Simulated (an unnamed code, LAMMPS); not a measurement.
# 42Ga2O3-58Al2O3 (mol %) with crystalline order left by the classical run (95 atoms): from LDA to hybrid functionals

What does exact exchange change in 42Ga2O3-58Al2O3 (mol %) with crystalline order left by the classical run (95 atoms)?

Method: Kohn-Sham DFT, PBE, PAW (set soft_2), plane waves, in the unnamed code.

### Step 1. Starting point

The cell holds 95 atoms: 16 Ga, 22 Al and 57 O. Its edges and angles: a = 9.820 Å, b = 9.820 Å, c = 9.820 Å, α = 90.0°, β = 90.0°, γ = 90.0°. 95 atoms (16 Fe, 22 Al, 57 O) placed at random at 3.62 g/cm³, melted at 5000 K for 10 ps at fixed volume with the Morse and Coulomb pair potential with partial charges (Pedone, Malavasi, Menziani, Cormack and Segre, J. Phys. Chem. B 110, 11780 (2006)). Quenched from 5000 K to 300 K at 100 K/ps and fixed volume, held 10 ps at zero pressure, then minimised at fixed cell. Then Fe was replaced by Ga and the cell scaled by 1.006 (the potential has no terms for the new elements, so the cell is a start for a DFT relaxation).

What the set-up can't give: The quench rate of 100 K/ps far exceeds what a furnace or splat quench reaches, so expect more defects and frozen-in strain than in a real sample. The starting topology of bonds comes from the classical model, and needn't be the one that DFT or experiment would give. Sampling is at Γ alone, for a cell whose shortest periodic width is 10 Å.

### Step 2. How the cell was made

A classical potential makes the cell, at a small fraction of what the same run would cost in DFT.

This step: classical MD, Morse and Coulomb pair potential with partial charges (Pedone, Malavasi, Menziani, Cormack and Segre, J. Phys. Chem. B 110, 11780 (2006)) (LAMMPS 22 Jul 2025 - Update 4).

Contents of in.lmp:

```
# melt-quench of Fe16Al22O57
units metal
atom_style charge
boundary p p p
region box block 0 10.3205 0 10.3205 0 10.3205
create_box 3 box
mass 1 55.8450   # Fe
mass 2 26.9815   # Al
mass 3 15.9990   # O
create_atoms 1 random 16 544888 NULL overlap 1.5 maxtry 2000
create_atoms 2 random 22 544895 NULL overlap 1.5 maxtry 2000
create_atoms 3 random 57 544902 NULL overlap 1.5 maxtry 2000
pair_style hybrid/overlay pedone 5.5 coul/long 8.0
pair_coeff * * coul/long
pair_coeff 1 3 pedone 0.418981 1.620376 2.382183 2   # Fe-O
pair_coeff 2 3 pedone 0.361581 1.900442 2.164818 0.9   # Al-O
pair_coeff 3 3 pedone 0.042395 1.379316 3.618701 22   # O-O
set type 1 charge 1.8
set type 2 charge 1.8
set type 3 charge -1.2
kspace_style pppm 1.0e-4
neigh_modify delay 0 every 1 check yes
thermo_style custom step time temp pe press density
thermo_modify norm yes
timestep 0.002
thermo 100
min_style cg
minimize 1e-4 1e-4 200 2000
reset_timestep 0
velocity all create 5000 544889 mom yes dist gaussian
fix lim all nve/limit 0.05
fix lan all langevin 5000 5000 0.2 544890 zero yes
thermo 500
run 1000 post no
# [... 10 lines left out ...]
thermo 1666
fix md all npt temp 300 300 0.2 iso 0 0 2
run 5000 post no
unfix md
thermo 100
min_style cg
minimize 0 1e-3 2000 20000
write_dump all custom glass.dump id type xs ys zs modify sort id
```

Run with:

```
$ lmp -in in.lmp -log none -nocite
```

Numbers of over 12 decimals in the logs are rounded to 6 here.

What it wrote:

```text
LAMMPS (22 Jul 2025 - Update 4)
Created orthogonal box = (0 0 0) to (10.3205 10.3205 10.3205)
Created 16 atoms
Created 22 atoms
Created 57 atoms
PPPM initialization ...
  G vector (1/distance) = 0.38738938
  grid = 12 12 12
  estimated relative force accuracy = 4.2781959e-05
   Step          Time           Temp          PotEng         Press         Density
         0   0              0             -3.7335021      661065.43      3.623992
        75   0.15           0             -13.344242     -111686.43      3.623992
Minimization stats:
  Stopping criterion = energy tolerance
[... 37 lines left out ...]
     33320   66.64          302.81849     -13.508825      7410.5835      4.2961599
     34500   69             302.3656      -13.50821       3457.2706      4.2832091
   Step          Time           Temp          PotEng         Press         Density
     34500   69             302.3656      -13.508183      3501.9499      4.2832091
     34513   69.026         302.3656      -13.54806      -5922.7382      4.2832091
Minimization stats:
  Stopping criterion = linesearch alpha is zero
  Energy initial, next-to-last, final =
     -13.5081832219044  -13.5480595742778  -13.5480595742778
  Force two-norm initial, final = 12.39455 0.58122264
  Iterations, force evaluations = 13 61
```

### Step 3. Plane-wave single point

This run is the reference for what follows, at a cutoff of 420 eV.

Contents of input.yaml:

```yaml
crystal:
  lattice:
    - [9.81985, 0.0, 0.0]
    - [0.0, 9.81985, 0.0]
    - [0.0, 0.0, 9.81985]
  atoms:
    - { symbol: Ga, position: [0.4423, 0.91222, 0.70249] }
    - { symbol: Ga, position: [0.22053, 0.69405, 0.74208] }
    - { symbol: Ga, position: [0.71797, 0.04625, 0.88625] }
    - { symbol: Ga, position: [0.20706, 0.80497, 0.0287] }
    - { symbol: Ga, position: [0.02935, 0.46206, 0.30495] }
    - { symbol: Ga, position: [0.58349, 0.01844, 0.43022] }
    - { symbol: Ga, position: [0.98077, 0.05649, 0.11156] }
    - { symbol: Ga, position: [0.2915, 0.03675, 0.2305] }
    - { symbol: Ga, position: [0.56123, 0.49261, 0.37029] }
    - { symbol: Ga, position: [0.72144, 0.59049, 0.83636] }
    - { symbol: Ga, position: [0.7622, 0.49505, 0.10097] }
    - { symbol: Ga, position: [0.7802, 0.70738, 0.3804] }
    - { symbol: Ga, position: [0.01439, 0.51763, 0.95983] }
    - { symbol: Ga, position: [0.03175, 0.22893, 0.5426] }
    - { symbol: Ga, position: [0.92323, 0.27753, 0.80382] }
    - { symbol: Ga, position: [0.94386, 0.80664, 0.84851] }
    - { symbol: Al, position: [0.1323, 0.02251, 0.8056] }
    - { symbol: Al, position: [0.73488, 0.8139, 0.63184] }
    - { symbol: Al, position: [0.63157, 0.33219, 0.86404] }
    - { symbol: Al, position: [0.67443, 0.26073, 0.59164] }
    - { symbol: Al, position: [0.15368, 0.26084, 0.9836] }
    - { symbol: Al, position: [0.4006, 0.46994, 0.93322] }
    - { symbol: Al, position: [0.06931, 0.77994, 0.28114] }
    - { symbol: Al, position: [0.88531, 0.00728, 0.42201] }
    - { symbol: Al, position: [0.34372, 0.75761, 0.43061] }
    - { symbol: Al, position: [0.95571, 0.54738, 0.59586] }
    - { symbol: Al, position: [0.14083, 0.92371, 0.54771] }
    - { symbol: Al, position: [0.57623, 0.24606, 0.16022] }
    - { symbol: Al, position: [0.42401, 0.13751, 0.93669] }
    - { symbol: Al, position: [0.27405, 0.4506, 0.62264] }
    - { symbol: Al, position: [0.29809, 0.30015, 0.23118] }
    - { symbol: Al, position: [0.51496, 0.5908, 0.64648] }
    - { symbol: Al, position: [0.50713, 0.81429, 0.2168] }
    - { symbol: Al, position: [0.31132, 0.55731, 0.18322] }
    - { symbol: Al, position: [0.77354, 0.81159, 0.11235] }
    - { symbol: Al, position: [0.33966, 0.17266, 0.54038] }
    - { symbol: Al, position: [0.47463, 0.78111, 0.94491] }
    - { symbol: Al, position: [0.79087, 0.24308, 0.3328] }
    - { symbol: O, position: [0.09239, 0.85499, 0.69911] }
    - { symbol: O, position: [0.09974, 0.38029, 0.85886] }
    - { symbol: O, position: [0.92618, 0.37864, 0.63385] }
    - { symbol: O, position: [0.60349, 0.79215, 0.0621] }
    - { symbol: O, position: [0.07112, 0.92918, 0.9464] }
    - { symbol: O, position: [0.37894, 0.63741, 0.02192] }
    - { symbol: O, position: [0.85325, 0.85384, 0.49852] }
    - { symbol: O, position: [0.21977, 0.2912, 0.59062] }
    - { symbol: O, position: [0.32212, 0.82987, 0.85078] }
    - { symbol: O, position: [0.90394, 0.78369, 0.23223] }
    - { symbol: O, position: [0.44614, 0.30116, 0.86316] }
    - { symbol: O, position: [0.51706, 0.00134, 0.86261] }
    - { symbol: O, position: [0.73726, 0.33225, 0.19119] }
    - { symbol: O, position: [0.26812, 0.4099, 0.05316] }
    - { symbol: O, position: [0.86381, 0.65462, 0.70896] }
    - { symbol: O, position: [0.40395, 0.91822, 0.36976] }
    - { symbol: O, position: [0.42228, 0.48953, 0.52378] }
    - { symbol: O, position: [0.15429, 0.20012, 0.15523] }
    - { symbol: O, position: [0.28595, 0.01428, 0.62022] }
    - { symbol: O, position: [0.13451, 0.56345, 0.61895] }
    - { symbol: O, position: [0.46549, 0.39461, 0.22574] }
    - { symbol: O, position: [0.12621, 0.93197, 0.20201] }
    - { symbol: O, position: [0.35204, 0.53599, 0.77034] }
    - { symbol: O, position: [0.57127, 0.71592, 0.79199] }
    - { symbol: O, position: [0.69048, 0.59708, 0.25002] }
    - { symbol: O, position: [0.64666, 0.66051, 0.52981] }
    - { symbol: O, position: [0.59293, 0.48362, 0.97496] }
    - { symbol: O, position: [0.41891, 0.66808, 0.29779] }
    - { symbol: O, position: [0.97128, 0.19087, 0.97199] }
    - { symbol: O, position: [0.63452, 0.19826, 0.9947] }
    - { symbol: O, position: [0.09973, 0.67133, 0.89935] }
    - { symbol: O, position: [0.68654, 0.3669, 0.4506] }
    - { symbol: O, position: [0.86877, 0.07889, 0.2663] }
    - { symbol: O, position: [0.4064, 0.16472, 0.11289] }
    - { symbol: O, position: [0.37382, 0.88863, 0.10973] }
    - { symbol: O, position: [0.78063, 0.12895, 0.50134] }
    - { symbol: O, position: [0.59444, 0.9163, 0.59007] }
    - { symbol: O, position: [0.82986, 0.43092, 0.90098] }
    - { symbol: O, position: [0.93818, 0.58858, 0.42386] }
    - { symbol: O, position: [0.60114, 0.14425, 0.29775] }
    [... 11 atom lines left out ...]
    - { symbol: O, position: [0.81745, 0.95656, 0.0281] }
    - { symbol: O, position: [0.833, 0.68144, 0.98175] }
    - { symbol: O, position: [0.79432, 0.90287, 0.77242] }
    - { symbol: O, position: [0.96177, 0.30324, 0.37713] }
    - { symbol: O, position: [0.0214, 0.12297, 0.71528] }
    - { symbol: O, position: [0.65352, 0.86249, 0.30626] }
kpoints:
  mp_grid: { grid: [1, 1, 1] }
hamiltonian:
  xc: pbe
scf:
  occupations: { method: fixed }
output:
  forces: true
  stress: true
  populations: true
  dos:
    method: { smearing: { sigma: 0.08 } }
    de: 0.1
    projected: { site_lists: { Al: [Al], Ga: [Ga], O: [O] } }
  eigenvalues: true
  write_density: true
  write_potential: true
  volumetric_format: npy
```

Run with:

```
$ dft run input.yaml --threads 4 --pin off --max-ram 8192MiB --backend cpu --events-out ev --progress --plain --runs-dir out
```

What it wrote:

```text
Engine: dft, aarch64-unknown-linux-gnu
Pseudopotentials: kind: paw
Pseudopotential: Ga, paw, valence charge 13, recommended cutoff 420 eV (normal), Ga.paw
Pseudopotential: Al, paw, valence charge 3, recommended cutoff 420 eV (normal), Al.paw
Pseudopotential: O, paw, valence charge 6, recommended cutoff 420 eV (normal), O.paw
Functional definition: PBE
  parameter kappa = 0.804
  parameter beta = 0.066725
  exchange = pbe_x(kappa = kappa, mu = beta*pi^2/3)
  correlation = pbe_c(beta = beta)
Crystal: 95 atoms, lattice volume = 946.923 Å³
Basis set: ecut = 420 eV, 18613 PW (Γ), exchange–correlation on 144×144×144 points (8 copies of the dense FFT grid, shifted against one another)
Bands: 403, of which v1, the nominal top of the filled ones, is band 308 counted from 1 (307 counted from 0)
Symmetry: 1 space group operations
Space group: P1 (ITA 1), of the structure as read, at distance tolerance 9.8e-5 Å
k-points: 1
Non-local potential: Ga, projectors of the file, l = 0: 2, l = 1: 2, l = 2: 3, l = 3: 1
Non-local potential: Al, projectors of the file, l = 0: 2, l = 1: 2, l = 2: 1
Non-local potential: O, projectors of the file, l = 0: 2, l = 1: 2, l = 2: 1
PAW form: soft (Blöchl's): semilocal exchange-correlation on the pseudo side does not see the compensation charge
PAW one-centre angular grid: Ga, 590 points (default); XC on 64 Gauss nodes
PAW one-centre angular grid: Al, 110 points (default); XC on 64 Gauss nodes
PAW one-centre angular grid: O, 110 points (default); XC on 64 Gauss nodes
Initial density: superposition of atomic densities (neutral atoms: chi_scale 0, normalization atom), corrected by the library's trained network
Initial wavefunctions: pseudopotential atomic-orbital guess
Functional: x = pbe(κ = 0.804, μ = 0.219515), c = pbe(β = 0.066725)
SCF iter   1: F=—  HF=-104775.173088 eV  |F-HF|=—  |Δ(HF+E_count)|=         —  Δρ=2.58e-3  dr2=7.42e-2  ethr=1.77e-3  ⟨swp⟩=5.0  Hψ=1317  notcnv=0  defer=92
preconditioner: auto → Resta (q_TF=auto, 2.540 Å⁻¹)  ε∞=4.0  [insulator: Δε(μ)=2.583 eV  Ē_g=17.226 eV  n_scr=250 (ndim 8)  ℏωp=29.9 eV  f_vac=0.016  ε∞_Penn≈4.0]
SCF iter   2: F=—  HF=-104775.178049 eV  |F-HF|=—  |Δ(HF+E_count)|=   4.96e-3  Δρ=1.39e-3  dr2=1.57e-2  ethr=1.20e-5  ⟨swp⟩=2.0  Hψ=774  notcnv=0  defer=93
SCF iter   3: F=—  HF=-104775.179888 eV  |F-HF|=—  |Δ(HF+E_count)|=   1.84e-3  Δρ=5.59e-4  dr2=4.22e-3  ethr=2.55e-6  ⟨swp⟩=2.0  Hψ=569  notcnv=0  defer=93
SCF iter   4: F=—  HF=-104775.179827 eV  |F-HF|=—  |Δ(HF+E_count)|=   6.13e-5  Δρ=1.66e-4  dr2=2.38e-4  ethr=6.86e-7  ⟨swp⟩=2.0  Hψ=485  notcnv=0  defer=93
SCF iter   5: F=—  HF=-104775.179811 eV  |F-HF|=—  |Δ(HF+E_count)|=   1.50e-5  Δρ=1.02e-4  dr2=7.91e-5  ethr=3.87e-8  ⟨swp⟩=2.0  Hψ=612  notcnv=0  defer=92
SCF iter   6: F=—  HF=-104775.181149 eV  |F-HF|=—  |Δ(HF+E_count)|=   1.34e-3  Δρ=2.16e-5  dr2=3.88e-6  ethr=1.28e-8  ⟨swp⟩=2.0  Hψ=681  notcnv=0  defer=90
SCF iter   7: F=—  HF=-104775.181152 eV  |F-HF|=—  |Δ(HF+E_count)|=   2.27e-6  Δρ=1.18e-5  dr2=1.13e-6  ethr=6.30e-10  ⟨swp⟩=2.0  Hψ=620  notcnv=0  defer=90
SCF iter   8: F=—  HF=-104775.181152 eV  |F-HF|=—  |Δ(HF+E_count)|=   2.55e-7  Δρ=4.43e-6  dr2=1.78e-7  ethr=1.84e-10  ⟨swp⟩=2.0  Hψ=614  notcnv=0  defer=90
SCF iter   9: F=-104775.181152 eV  HF=-104775.181152 eV  |F-HF|=9.58e-9  |Δ(HF+E_count)|=   9.74e-8  Δρ=1.45e-6  dr2=2.14e-8  ethr=1.62e-11  ⟨swp⟩=18.0  Hψ=3333  notcnv=0
SCF 1 converged in 9 iterations: F = -104775.181152 eV  dr2 = 2.14e-8
  greatest PAW one-centre occupation: 0.998 electrons in one spin orbital (limit 2), on the Ga atom at site 1 (counted from 0), in its partial waves of l = 2
SCF converged after 9 iterations
Free energy (F): -104775.181152 eV
Harris-Foulkes:  -104775.181152 eV  (|F-HF|=9.58e-9)
Internal energy: -104775.181152 eV  (E = F + TS)
E sigma→0 (E₀):  -104775.181152 eV
Fermi energy:    7.778425 eV
--- Per-component energies (eV) ---
  E_band       = -570.546236
  E_kinetic    = 12568.902736
  E_local      = -55339.444858  (includes V_loc(G=0)·N_el)
  E_nonlocal   = 9892.573765
  E_hartree    = 24145.383311
  E_xc         = -6209.483062
  E_vxc        = -6972.997608  (∫ρ·V_xc dr)
  E_paw        = -51310.902352  (= ΣΔE_a)
  E_vpaw       = -9010.488365  (= ΣTr[D̂ρ^β])
  E_aug_tail   = 0.140580  (compensation charges beyond the density's cutoff)
  E_ewald      = -38522.351272
  E_smearing   = -0.000000  (= −TS)
  E_closure    = 0.000000  (closes the sum)
  Σ components = -104775.181152   (vs F -104775.181152, Δ=0.00e0)
--- Forces (eV/Å), atoms counted from 1 ---
  atom   1  Ga    -0.28812668     0.27257803    -0.76424858
  atom   2  Ga    -0.04687299    -0.13232697    -0.12225718
  atom   3  Ga    -0.30650156    -0.28408030     0.44744291
  atom   4  Ga    -0.04432335    -0.15278953     0.87257992
  atom   5  Ga     0.25820092    -0.35379941     0.06215254
  atom   6  Ga    -0.52176704    -0.16134637    -0.57589716
  atom   7  Ga    -0.21651928     0.39965525     0.00622231
  atom   8  Ga     0.11301911    -0.25631979    -0.06874527
  atom   9  Ga     0.33518182    -0.84395896     0.15141554
  atom  10  Ga     0.20891332    -0.44115827     0.04793230
  atom  11  Ga     0.06896357    -0.75013956     0.41794777
  atom  12  Ga    -0.33492896     0.15701063    -0.21773731
  atom  13  Ga    -0.12359072    -0.81588317    -0.21667924
  atom  14  Ga     0.15037075     0.32689480     0.40895620
[...]
atom  94  O     -1.00856802     1.47895710    -1.06235785
  atom  95  O      1.08940508     0.10420567     0.27079581
  max |Σ_I F_I| component: 6.03e-5 eV/Å
--- Stress (GPa, compression-positive) ---
        4.394504      -0.026036       0.973931
       -0.026042       7.140015      -1.284552
        0.973930      -1.284548      10.756284
  P = ⅓ Tr σ = 7.4303 GPa (74.303 kbar)
--- Band table (eV) ---
  k-point 0: bands = ["-12.0832", "-11.5412", "-11.4630", "-11.3860", [... 387 levels ...], "18.7181", "18.8003", "18.8452", "18.8604", "18.8738", "18.9263", "18.9953", "19.0110", "19.0610", "19.1044", "19.1315", "19.1714"]
--- Löwdin populations: 95 sites ---
  site symbol       q [e]
     0     Ga     11.9594
     1     Ga     11.9731
     2     Ga     11.9092
[...]
94      O      6.7482
  spilling = 0.005420 (of n_electrons = 616.000000)
```

Elapsed: 16 s, on 4 threads of Arm Neoverse V2, shared host; peak memory 1.4 GiB; 61 s of CPU time.

Reading the cycles: dr2 is the Hartree energy of the density residual (eV), the measure of convergence; HF is the Harris–Foulkes estimate of the energy, which meets the free energy F at convergence.

Numbers from this run:

| Item | Value |
| --- | --- |
| free energy | -104775.1812 eV |
| free energy per atom | -1102.8966 eV/atom |
| SCF cycles | 9 |
| pressure | 7.43 GPa |
| r.m.s. force component | 0.5678 eV/Å |
| longest force | 2.153 eV/Å |
| Fermi energy | 7.778 eV |
| gap (highest filled to lowest empty level) | 2.491 eV |
| spilling of the projection | 0.00542 |

The r.m.s. force component of 0.57 eV/Å and the pressure of 7.4 GPa set the scale for the differences below.

(Continued in part 2 of 4.)

[Logs are printed without paths, hosts, clocks, repeated set-up lines and the standing remarks that a program may print on its own settings, such as how far it seeks lower states.]

[Hosts, paths, dates, database ids (printed as entryN), source tags and the programs' standing remarks are cut or masked in the printed files.]
